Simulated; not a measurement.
## Mg (P6_3/mmc, 2 atoms in the cell): optical mode 1 E2g against strain, fitted and tested on a withheld row

System: Mg (P6_3/mmc, 2 atoms in the cell), 2 Mg in the cell. From the study “Mg (P6_3/mmc, 2 atoms in the cell) under uniaxial strain along c”.

Method: DFT LDA, scalar-relativistic, plane waves, PAW; PAW set soft_1. Settings shared by all rows: cutoff 420 eV, 15×15×8 k-mesh. These are harmonic frequencies at zero temperature: anharmonic shifts, linewidths and thermal expansion are left out. The PAW files were made for PBE; the program adapts parts of them to the functional of the run, but their partial waves stay those of PBE, an approximation that was not tested in this session. Only the zone centre was solved, so an instability at another wavevector cannot show here.

Optical modes are counted from below at rest and tracked from member to member by their patterns, and modes that stay within 0.3 cm⁻¹ of each other stand once; labels, where given, are those at rest; the edges not held and the atoms are relaxed in each cell; all runs use 15×15×8 k points and Methfessel-Paxton smearing of 0.2 eV.

The table, with one value held back:

```csv
strain (%),optical mode 1 E2g (cm⁻¹)
-4,149.96
-3,145.62
-2,141.31
-1,137.14
0,133.13
1,129.23
2,125.45
3,?
4,118.28
```

Q: What optical mode 1 E2g should the row at strain = 3 % hold? Fit a suitable law to the other rows.

**Law.** A mode that keeps its pattern shifts smoothly with strain, linearly at first; a cubic holds the slope and its change. In symbols, ω = c0 + c1 x + c2 x² + c3 x³, x in %, with optical mode 1 E2g in cm⁻¹.

**Fit.** Least squares on 8 rows gives c0 = 133.13, c1 = -3.9698, c2 = 0.062409 and c3 = 5.1701e-4.

```csv
strain (%),computed,fit,computed − fit
-4,149.96,149.975,-0.015
-3,145.62,145.587,0.033
-2,141.31,141.315,-0.005
-1,137.14,137.162,-0.022
0,133.13,133.130,0.000
1,129.23,129.223,0.007
2,125.45,125.444,0.006
4,118.28,118.282,-0.002
```

At zero strain the mode shifts by -3.97 cm⁻¹, or -2.98 %, for each percent of strain.

**Prediction.** At strain = 3 % the law predicts 121.796 cm⁻¹. The computed value is 121.80 cm⁻¹, within one unit of its last digit of the prediction. The row lies between fitted rows, so this is an interpolation. The miss is of the size of the rounding of the printed values.

Measured cost of this study's runs, whether or not they are used above (LDA, Mg, 2 atoms, k-mesh 15×15×8, cutoff 420 eV), all on 4 threads of Intel Xeon at 2.50GHz (Skylake/Cascade Lake), shared host:

| run | runs | wall time |
| --- | --- | --- |
| cell relaxation | 10 | 8.4 to 19 s each |
| DFPT phonons | 9 | 21 to 23 s each |

[Logs are printed without paths, hosts, clocks, repeated set-up lines and the standing remarks that a program may print on its own settings, such as how far it seeks lower states.]

[Hosts, paths, dates, database ids (printed as entryN), source tags and the programs' standing remarks are cut or masked in the printed files.]
